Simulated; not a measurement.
# Fitting and testing ρ(T) of MgB2 (P6/mmm)

Can the computed ρ(T) of MgB2 (P6/mmm) be held by the Bloch–Grüneisen form, and does the fit predict a row it has not seen?

The resistivities were computed with an electronic-structure code (DFT PBE, scalar-relativistic, plane waves, PAW) from the linearised Boltzmann equation with harmonic phonons, on q 3×3×3, k 12×12×9, scattering 18×18×12; the fit below is done by hand on them.

## (1) What is given

Symmetry: P6/mmm, No. 191, hexagonal system. The conventional cell has a = 3.078 Å, b = 3.078 Å, c = 3.515 Å, α = 90.00°, β = 90.00°, γ = 120.00°. Mg on site a has 12 B at 2.50 Å as nearest neighbours. Around B on site d lie 3 B at 1.78 Å and 6 Mg at 2.50 Å.

This is the relaxed cell of the run, from steps not shown here.

The mean resistivity of the three axes from 50 to 800 K, with one row held back; the colder rows stay outside the fit and test it at the end:

```
T (K)  ρ (μΩ cm)
   50   0.009772
   80    0.08735
  100     0.2189
  150     0.9601
  200      2.331
  273          ?
  300      6.325
  400      10.88
  500       15.4
  600      19.78
  800      28.17
```

## (2) Model and fit

Bloch and Grüneisen's form is ρ(T) = A (T/Θ)⁵ J₅(Θ/T), with J₅(z) the integral of x⁵/((eˣ − 1)(1 − e⁻ˣ)) from 0 to z. It goes as T⁵ far below Θ and as A T/(4Θ) far above. For a trial Θ the best A is the geometric mean of ρ/[(T/Θ)⁵ J₅] over the rows, and the scatter of that ratio measures the fit:

```
Θ (K)  A (μΩ cm)  scatter (%)
  542      36.78         68.7
  722      70.85         32.8
  812      95.34         18.0
  902      126.1         10.1
  992      164.4         17.1
 1128      239.3         34.1
 1352      420.4         59.6
```

The scatter is least at Θ = 902 K, with A = 126.1 μΩ cm (10.1 % r.m.s.).

```
T (K)  computed       fit
   50  0.009772  0.008212
   80   0.08735   0.08350
  100    0.2189    0.2339
  150    0.9601     1.141
  200     2.331     2.694
  300     6.325     6.602
  400     10.88     10.68
  500      15.4     14.67
  600     19.78     18.55
  800     28.17     26.08
```

## (3) The row held back

At T = 273 K, Θ/T = 3.304, J₅ = 17.18 and (T/Θ)⁵ = 0.002540, so the fit gives 5.505 μΩ cm. The computed value is 5.146 μΩ cm: the fit is off by +6.97 %. Outside its range, at 20 K, it gives 8.4e-5 against 5.0e-5 μΩ cm computed, 1.69 times that; at that temperature the run's own test moves by 78 % between meshes in the component that moves most. Among the rows used, the largest miss is +18.9 %, at 150 K.

## (4) Reading Θ and A

Θ = 902 K is 1.30 times ħω_log/k_B (692 K) and 0.77 of the highest phonon frequency (1172 K). The high-temperature slope of the fit, A/(4Θ), is 0.0350 μΩ cm/K. The same slope from the run's transport coupling and plasma energy, 2π k_B λ_tr/(ħ ε₀ ω_p²) with λ_tr = 0.579, 0.579, 0.415 (xx, yy, zz) and ħω_p = 7.17, 7.17, 6.86 (xx, yy, zz) eV, is 0.0421 μΩ cm/K in the mean of the axes, +20.4 % from it. For comparison, the computed rows rise by 0.0419 μΩ cm/K between the two hottest.

## (5) Results

```yaml
theta: 902 K
a: 126.1 μΩ cm
scatter_of_the_fit: 10.1 %
held_back_row_at_273_k_fit_against_computed: 5.505 against 5.146 μΩ cm
```

**Reading.** Two numbers, Θ = 902 K and A = 126 μΩ cm, hold the computed ρ(T) from 50 to 800 K within 10.10 % r.m.s. and predict the held-back row within 6.97 %. At 20 K, outside the rows fitted, it gives 1.69 times the computed value. The misses are not random: the largest is +18.9 %, at 150 K. So large a scatter means that the form does not describe this metal. By the run's own test the resistivity at 300 K moves by 8 % between its two finest scattering meshes, in the component that moves most. The mean hides an anisotropy: at 300 K the components are 6.55, 6.55, 5.88 (xx, yy, zz) μΩ cm. The fit describes the calculation: impurities, thermal expansion, changes of phase and anharmonicity are in neither.

Run time: 1.8 min on 8 threads of Intel Xeon 6975P-C (Granite Rapids), shared host (DFPT phonons and electron-phonon coupling, PBE, MgB2, 3 atoms, k-mesh 12×12×9, cutoff 420 eV, q-mesh 3×3×3, dense mesh 18×18×12).

[Logs are printed without paths, hosts, clocks, repeated set-up lines and the standing remarks that a program may print on its own settings, such as how far it seeks lower states.]

[Hosts, paths, dates, database ids (printed as entryN), source tags and the programs' standing remarks are cut or masked in the printed files.]
